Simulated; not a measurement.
**AlAs (F-43m): V_Al-H4, q = +1**

How does the lattice of AlAs (F-43m) respond to V_Al-H4 at charge +1, and which states lie at the filling edge? The model is a cell of 64 host atoms with 1 Al taken out and 4 H put in.

Method: plane-wave PAW DFT, LDA; relaxation and single points of a defect supercell at fixed charge in a uniform background.

## 1. The structure

The cell holds 67 atoms: 31 Al, 32 As and 4 H. Its edges and angles: a = 11.258 Å, b = 11.258 Å, c = 11.258 Å, α = 90.0°, β = 90.0°, γ = 90.0°. It derives from AlAs (space group F-43m). Nearest the centre at fractional (0.500, 0.500, 0.500): H67 at 0.92 Å, H65 at 0.92 Å, H64 at 0.92 Å, H66 at 0.92 Å, As31 at 2.44 Å, As53 at 2.44 Å, As8 at 2.44 Å, As46 at 2.44 Å. The cell carries charge +1.

The host's dielectric constants go in as inputs: 9.51 for the electrons alone, 11.54 with the ions, from a response run on this crystal (DFPT, PBEsol) at that run's own cell.

The cell's shortest repeat is 11.3 Å.

## 2. Relaxing the atoms, LDA

Each atom starts 0.05 Å or so off its site in a random direction: a symmetric start keeps its symmetry, and would miss off-centre moves and Jahn–Teller distortions. Forces are taken at the zone centre alone. The cell holds 1 electron fewer than the neutral one, with a uniform background that keeps it neutral on the whole.

qp1.relax_smeared/input.yaml

```yaml
crystal:
  lattice:
    - [11.25805814, 0.0, 0.0]
    - [0.0, 0.0, -11.25805814]
    - [0.0, 11.25805814, 0.0]
  atoms:
    - { symbol: Al, position: [0.0, 0.0, 0.0] }
    - { symbol: Al, position: [0.0, 0.25, 0.25] }
    - { symbol: Al, position: [0.25, 0.0, 0.25] }
    - { symbol: Al, position: [0.25, 0.25, 0.0] }
    - { symbol: As, position: [0.125, 0.125, 0.375] }
    - { symbol: As, position: [0.125, 0.375, 0.125] }
    - { symbol: As, position: [0.375, 0.125, 0.125] }
    - { symbol: As, position: [0.375, 0.375, 0.375] }
    - { symbol: Al, position: [0.0, 0.0, 0.5] }
    - { symbol: Al, position: [0.0, 0.25, 0.75] }
    - { symbol: Al, position: [0.25, 0.0, 0.75] }
    - { symbol: Al, position: [0.25, 0.25, 0.5] }
    - { symbol: As, position: [0.125, 0.125, 0.875] }
    - { symbol: As, position: [0.125, 0.375, 0.625] }
    - { symbol: As, position: [0.375, 0.125, 0.625] }
    - { symbol: As, position: [0.375, 0.375, 0.875] }
    - { symbol: Al, position: [0.0, 0.5, 0.0] }
    - { symbol: Al, position: [0.0, 0.75, 0.25] }
    - { symbol: Al, position: [0.25, 0.5, 0.25] }
    - { symbol: Al, position: [0.25, 0.75, 0.0] }
    - { symbol: As, position: [0.125, 0.625, 0.375] }
    - { symbol: As, position: [0.125, 0.875, 0.125] }
    - { symbol: As, position: [0.375, 0.625, 0.125] }
    - { symbol: As, position: [0.375, 0.875, 0.375] }
    - { symbol: Al, position: [0.0, 0.5, 0.5] }
    - { symbol: Al, position: [0.0, 0.75, 0.75] }
    - { symbol: Al, position: [0.25, 0.5, 0.75] }
    - { symbol: Al, position: [0.25, 0.75, 0.5] }
    - { symbol: As, position: [0.125, 0.625, 0.875] }
    - { symbol: As, position: [0.125, 0.875, 0.625] }
    - { symbol: As, position: [0.375, 0.625, 0.625] }
    - { symbol: As, position: [0.375, 0.875, 0.875] }
    - { symbol: Al, position: [0.5, 0.0, 0.0] }
    - { symbol: Al, position: [0.5, 0.25, 0.25] }
    - { symbol: Al, position: [0.75, 0.0, 0.25] }
    - { symbol: Al, position: [0.75, 0.25, 0.0] }
    - { symbol: As, position: [0.625, 0.125, 0.375] }
    - { symbol: As, position: [0.625, 0.375, 0.125] }
    - { symbol: As, position: [0.875, 0.125, 0.125] }
    - { symbol: As, position: [0.875, 0.375, 0.375] }
    - { symbol: Al, position: [0.5, 0.0, 0.5] }
    - { symbol: Al, position: [0.5, 0.25, 0.75] }
    - { symbol: Al, position: [0.75, 0.0, 0.75] }
    - { symbol: Al, position: [0.75, 0.25, 0.5] }
    - { symbol: As, position: [0.625, 0.125, 0.875] }
    - { symbol: As, position: [0.625, 0.375, 0.625] }
    - { symbol: As, position: [0.875, 0.125, 0.625] }
    - { symbol: As, position: [0.875, 0.375, 0.875] }
    - { symbol: Al, position: [0.5, 0.5, 0.0] }
    - { symbol: Al, position: [0.5, 0.75, 0.25] }
    - { symbol: Al, position: [0.75, 0.5, 0.25] }
    - { symbol: Al, position: [0.75, 0.75, 0.0] }
    - { symbol: As, position: [0.625, 0.625, 0.375] }
    - { symbol: As, position: [0.625, 0.875, 0.125] }
    - { symbol: As, position: [0.875, 0.625, 0.125] }
    - { symbol: As, position: [0.875, 0.875, 0.375] }
    - { symbol: Al, position: [0.5, 0.75, 0.75] }
    - { symbol: Al, position: [0.75, 0.5, 0.75] }
    - { symbol: Al, position: [0.75, 0.75, 0.5] }
    - { symbol: As, position: [0.625, 0.625, 0.875] }
    - { symbol: As, position: [0.625, 0.875, 0.625] }
    - { symbol: As, position: [0.875, 0.625, 0.625] }
    - { symbol: As, position: [0.875, 0.875, 0.875] }
    - { symbol: H, position: [0.45284, 0.45284, 0.45284] }
    - { symbol: H, position: [0.45284, 0.54716, 0.54716] }
    - { symbol: H, position: [0.54716, 0.45284, 0.54716] }
    - { symbol: H, position: [0.54716, 0.54716, 0.45284] }
  host:
    repeats: [2, 2, 2]
    atoms:
      - { symbol: Al, position: [0.0, 0.0, 0.0] }
      - { symbol: Al, position: [0.0, 0.5, 0.5] }
      # ... 6 more atoms of the perfect host
total_charge: 1
basis:
  ecutwfc: 420
  xc_grid: 2
hamiltonian:
  xc: lda
kpoints:
  mp_grid: { grid: [1, 1, 1] }
scf:
  occupations: { method: fermi_dirac, width: 0.01 }
  max_iter: 80
output:
  forces: true
  charged_corrections:
    epsilon: 9.51
    static_epsilon: 11.54
    defect_position: [0.5, 0.5, 0.5]
relax:
  f_tol: 0.01
  max_steps: 80
  random_displacement: { amplitude: 0.05, seed: 496 }
checkpoint:
  write: "../qp1.relax_smeared.run"
  compress: false
  write_wavefunctions: true
  write_every: 100000
```

On the command line:

```bash
$ dft run input.yaml --threads 4 --pin off --max-ram 14131MiB --backend cpu --events-out ev --progress --plain --runs-dir out
```

Numbers of over 12 decimals in the logs are rounded to 6 here.

Log:

```text
[... repeated set-up lines and file paths are left out, and long positions are rounded to six places ...]
Engine: dft, aarch64-unknown-linux-gnu
Pseudopotentials: kind: paw
Pseudopotential: Al, paw, valence charge 3, recommended cutoff 420 eV (normal), Al.paw
Pseudopotential: As, paw, valence charge 15, recommended cutoff 420 eV (normal), As.paw
Pseudopotential: H, paw, valence charge 1, recommended cutoff 420 eV (normal), H.paw
Functional definition: SPW92
  exchange = slater_x
  correlation = pw_c
Crystal: 67 atoms, lattice volume = 1426.890 Å³
Basis set: ecut = 420 eV, 27825 PW (Γ), exchange–correlation on 160×160×160 points (8 copies of the dense FFT grid, shifted against one another)
Bands: 355, of which v1, the nominal top of the filled ones, is band 288 counted from 1 (287 counted from 0)
Symmetry: 1 space group operations
k-points: 1
Non-local potential: Al, projectors of the file, l = 0: 2, l = 1: 2, l = 2: 1
Non-local potential: As, projectors of the file, l = 0: 2, l = 1: 2, l = 2: 3, l = 3: 1
Non-local potential: H, projectors of the file, l = 0: 2, l = 1: 1
PAW form: soft (Blöchl's): semilocal exchange-correlation on the pseudo side does not see the compensation charge
PAW frozen core: Al, regenerated for the run's functional, and the local potential with it (the file was generated under x = pbe(κ = 0.804, μ = 0.219515), c = pbe(β = 0.066725))
PAW frozen core: As, regenerated for the run's functional, and the local potential with it (the file was generated under x = pbe(κ = 0.804, μ = 0.219515), c = pbe(β = 0.066725))
PAW one-centre angular grid: Al, 110 points (default); XC on 64 Gauss nodes
PAW one-centre angular grid: As, 590 points (default); XC on 64 Gauss nodes
PAW one-centre angular grid: H, 110 points (default); XC on 64 Gauss nodes
Initial density: superposition of atomic densities (neutral atoms scaled as one to the charged cell's electrons: chi_scale 0, normalization atom), corrected by the library's trained network
Initial wavefunctions: pseudopotential atomic-orbital guess
Functional: x = slater, c = lda
SCF iter   1: F=—  HF=-168748.787114 eV  |F-HF|=—  |Δ(HF+E_count)|=         —  Δρ=6.35e-3  dr2=9.71e-1  ethr=1.77e-3  ⟨swp⟩=5.0  Hψ=1250  notcnv=0  defer=50
preconditioner: auto → Resta (q_TF=auto, 2.345 Å⁻¹)  ε∞=4.3  [insulator: Δε(μ)=1.159 eV  Ē_g=8.642 eV  σ=0.010 eV  W_gap=1.00  n_scr=304 (ndim 8)  ℏωp=15.7 eV  f_vac=0.005  D(μ)=0.00/eV (n_scr^D=0)  ε∞_Penn≈4.3]
SCF iter   2: F=—  HF=-168748.501357 eV  |F-HF|=—  |Δ(HF+E_count)|=   2.86e-1  Δρ=2.83e-3  dr2=1.61e-1  ethr=1.69e-4  ⟨swp⟩=3.0  Hψ=510  notcnv=0  defer=63
SCF iter   3: F=—  HF=-168748.429641 eV  |F-HF|=—  |Δ(HF+E_count)|=   7.17e-2  Δρ=8.80e-4  dr2=1.19e-2  ethr=2.79e-5  ⟨swp⟩=3.0  Hψ=565  notcnv=0  defer=63
SCF iter   4: F=—  HF=-168748.422680 eV  |F-HF|=—  |Δ(HF+E_count)|=   6.96e-3  Δρ=3.06e-4  dr2=1.36e-3  ethr=2.06e-6  ⟨swp⟩=2.0  Hψ=701  notcnv=0  defer=63
SCF iter   5: F=—  HF=-168748.421525 eV  |F-HF|=—  |Δ(HF+E_count)|=   1.16e-3  Δρ=5.67e-5  dr2=7.35e-5  ethr=2.37e-7  ⟨swp⟩=3.0  Hψ=580  notcnv=0  defer=63
SCF iter   6: F=—  HF=-168748.421515 eV  |F-HF|=—  |Δ(HF+E_count)|=   1.01e-5  Δρ=1.84e-5  dr2=7.70e-6  ethr=1.28e-8  ⟨swp⟩=2.0  Hψ=580  notcnv=0  defer=63
SCF iter   7: F=-168748.421513 eV  HF=-168748.421514 eV  |F-HF|=6.93e-7  |Δ(HF+E_count)|=   8.04e-7  Δρ=4.06e-6  dr2=5.50e-7  ethr=4.34e-10  ⟨swp⟩=4.0  Hψ=1223  notcnv=0
SCF 1 converged in 7 iterations: F = -168748.421513 eV  dr2 = 5.50e-7
  greatest PAW one-centre occupation: 0.999 electrons in one spin orbital (limit 2), on the As atom at site 52 (counted from 0), in its partial waves of l = 2
relax step   1: F+E_penalty+E_count = -168748.42151304 eV  Δ(F+E_penalty+E_count) = +0.000e0 eV  max|allowed force component| = 1.587e0 eV/Å  Δτ_max = 0.0000 Å  (7 SCF iters, dr2 threshold 2.50e-6 eV, accepted)
[... the SCF cycles and remarks between the steps are left out from here to the last step ...]
relax step   2: F+E_penalty+E_count = -168749.84747379 eV  Δ(F+E_penalty+E_count) = -1.426e0 eV  max|allowed force component| = 5.434e-1 eV/Å  Δτ_max = 0.1948 Å  (6 SCF iters, dr2 threshold 1.00e-4 eV, accepted)
relax step   3: F+E_penalty+E_count = -168750.03985484 eV  Δ(F+E_penalty+E_count) = -1.924e-1 eV  max|allowed force component| = 4.154e-2 eV/Å  Δτ_max = 0.0995 Å  (5 SCF iters, dr2 threshold 1.85e-5 eV, accepted)
relax step   4: F+E_penalty+E_count = -168750.04298903 eV  Δ(F+E_penalty+E_count) = -3.134e-3 eV  max|allowed force component| = 9.704e-3 eV/Å  Δτ_max = 0.0168 Å  (6 SCF iters, dr2 threshold 1.08e-7 eV, accepted)
iter 1 solved again at ethr=4.00e-12 eV; its pass at ethr=3.10e-3 eV (dr2=2.31e-8 eV) is discarded
SCF iter   1: F=—  HF=-168750.042989 eV  |F-HF|=—  |Δ(HF+E_count)|=         —  Δρ=8.83e-7  dr2=2.30e-8  ethr=4.00e-12  ⟨swp⟩=2.0  Hψ=1036  notcnv=0  defer=63
SCF iter   2: F=-168750.042989 eV  HF=-168750.042989 eV  |F-HF|=2.91e-11  |Δ(HF+E_count)|=  1.46e-10  Δρ=5.64e-7  dr2=8.66e-9  ethr=4.00e-12  ⟨swp⟩=3.0  Hψ=914  notcnv=0
SCF 5 converged in 2 iterations: F = -168750.042989 eV  dr2 = 8.66e-9
relax step   5: F+E_penalty+E_count = -168750.04298903 eV  Δ(F+E_penalty+E_count) = -5.675e-9 eV  max|allowed force component| = 9.705e-3 eV/Å  Δτ_max = 0.0000 Å  (2 SCF iters, accepted)
NSCF: frozen V_eff on 1 k-points
the band table was solved once a step of the walk had ended and its energy, with any forces and stress, was formed, with the checks that follow a solve (1456 applications of the Hamiltonian). They found nothing against the state; [...]
SCF converged after 2 iterations
Free energy (F): -168750.042989 eV
Harris-Foulkes:  -168750.042989 eV  (|F-HF|=2.91e-11)
Internal energy: -168750.042989 eV  (E = F + TS)
E sigma→0 (E₀):  -168750.042989 eV
Fermi energy:    6.914093 eV
--- Per-component energies (eV) ---
  E_band       = -8657.293541
  E_kinetic    = 4128.293175
  E_local      = -67833.747593  (includes V_loc(G=0)·N_el)
  E_nonlocal   = -20935.740016
  E_hartree    = 36195.446170
  E_xc         = -3786.138962
  E_vxc        = -3508.813004  (∫ρ·V_xc dr)
  E_paw        = -69882.854621  (= ΣΔE_a)
  E_vpaw       = 7101.827711  (= ΣTr[D̂ρ^β])
  E_aug_tail   = -0.004272  (compensation charges beyond the density's cutoff)
  E_ewald      = -46703.431444
  E_core_change = 68.134574  (= ΣΔE_core)
  E_smearing   = -0.000000  (= −TS)
  E_closure    = 0.000000  (closes the sum)
  E_deformation_potential = 13.072378  (in the stress; not in F)
  Σ components = -168750.042989   (vs F -168750.042989, Δ=0.00e0)
--- Forces (eV/Å), atoms counted from 1 ---
  atom   1  Al     0.00225778    -0.00217819     0.00045461
  atom   2  Al    -0.00063392    -0.00267198     0.00745062
  [... 5 atoms left out ...]
  atom   8  As     0.00494529     0.00282346    -0.00358008
  [... 19 atoms left out ...]
  atom  28  Al    -0.00840679     0.00551376    -0.00390201
  [... 2 atoms left out ...]
  atom  31  As     0.00107908    -0.00207190     0.00421153
  [... 10 atoms left out ...]
  atom  42  Al     0.00042927     0.00543862     0.00617332
  [... 3 atoms left out ...]
  atom  46  As    -0.00131371    -0.00374097    -0.00610661
  [... 6 atoms left out ...]
  atom  53  As    -0.00380092     0.00250812     0.00175986
  [... 10 atoms left out ...]
  atom  64  H      0.00050221     0.00202592    -0.00077090
  atom  65  H      0.00070609    -0.00045807     0.00094081
  atom  66  H     -0.00018841    -0.00188384     0.00063801
  atom  67  H     -0.00219839     0.00194523     0.00193588
  max |Σ_I F_I| component: 1.61e-6 eV/Å
--- Charged-cell corrections in eV (Makov–Payne, q = +1.000 e, ε = 11.540) ---
  F (periodic)     = -168750.042989  (uncorrected; the corrections below are reported, never added to it)
  E_corr1          = +0.157238  (monopole, q²α_M/2εL)
  F Makov-Payne    = -168749.885751  (F + E_corr1; no measured alignment; for a localised charge, not one spread in a band: unchecked)
  no potential alignment in this run, which stands beside a crystal: run the host's input off dft write-host-input, and read the two finished runs by dft place-levels (neither reads a slab, a wire or a sheet, whose cell leaves a vacuum)
--- Band table (eV) ---
  k-point 0: bands = ["-28.6792", "-28.6787", "-28.6784", "-28.6783", [... 347 left out ...] "11.9216", "11.9224", "11.9361", "11.9364"]
--- Relaxed structure (5 steps of the walk, 5 accepted, 0 SCFs on fresh bases) ---
  F+E_penalty+E_count = -168750.04298903 eV   max|allowed force component| = 9.705e-3 eV/Å
  atoms:
    - { symbol: Al, position: [-0.000341, -0.000289, -7.63075576419327e-5] }
    - { symbol: Al, position: [-0.000367, 0.249115, 0.249362] }
    [... 5 atoms left out ...]
    - { symbol: As, position: [0.361739, 0.361620, 0.361893] }
    [... 19 atoms left out ...]
    - { symbol: Al, position: [0.245302, 0.754250, 0.496979] }
    [... 2 atoms left out ...]
    - { symbol: As, position: [0.361774, 0.637885, 0.637843] }
    [... 10 atoms left out ...]
    - { symbol: Al, position: [0.497058, 0.245044, 0.754404] }
    [... 3 atoms left out ...]
    - { symbol: As, position: [0.637719, 0.361573, 0.637924] }
    [... 6 atoms left out ...]
    - { symbol: As, position: [0.637846, 0.637595, 0.361830] }
    [... 10 atoms left out ...]
    - { symbol: H, position: [0.439213, 0.439348, 0.439543] }
    - { symbol: H, position: [0.439511, 0.560376, 0.560229] }
    - { symbol: H, position: [0.559888, 0.439376, 0.560695] }
    - { symbol: H, position: [0.560327, 0.559810, 0.439364] }
```

Wall time 42 s (4 threads of Arm Neoverse V2, shared host); peak memory 1.7 GiB; 2.6 min of CPU time.

Relaxation path:

```
step  energy less that of the first step (eV)  largest force component (eV/Å)
   1                                   0.0000                          1.5872
   2                                  -1.4260                          0.5434
   3                                  -1.6183                          0.0415
   4                                  -1.6215                          0.0097
   5                                  -1.6215                          0.0097
```

The atoms that moved most (Å, from the sites as typed, ahead of the random displacement, the mean shift of all atoms taken out):

```
atom      dx      dy      dz  length
 H65  -0.147   0.148  -0.152   0.259
 H66   0.146   0.154   0.148   0.259
 H67   0.151  -0.150  -0.146   0.258
 H64  -0.150  -0.148   0.148   0.258
As31  -0.146   0.146  -0.149   0.254
As46   0.146   0.147   0.148   0.254
As53   0.148  -0.147  -0.145   0.254
 As8  -0.146  -0.146   0.147   0.254
```

The largest force component ends at 0.0097 eV/Å, within the tolerance of 0.01 eV/Å. The energy fell by 1.62 eV, counted from the randomly displaced start.

Neighbours of the ideal centre at the end:

```
atom  distance (Å)
 H67         1.175
 H65         1.177
 H66         1.178
 H64         1.182
As53         2.688
As31         2.691
As46         2.691
 As8         2.696
```

Neighbours of the added atoms: H64: As8 1.51, H67 1.92, H65 1.92 Å; H65: As31 1.51, H66 1.92, H67 1.92 Å; H66: As46 1.51, H65 1.92, H67 1.92 Å; H67: As53 1.51, H64 1.92, H65 1.92 Å.

[end of part 1 of 2]

[Logs are printed without paths, hosts, clocks, repeated set-up lines and the standing remarks that a program may print on its own settings, such as how far it seeks lower states.]

[Hosts, paths, dates, database ids (printed as entryN), source tags and the programs' standing remarks are cut or masked in the printed files.]

[A defect's name tells the site on which it was built; relaxed atoms can leave that site.]

[For some hosts the program warned that the k-mesh of the response run may be too coarse for force constants and the static dielectric constant; such warnings are not shown here.]
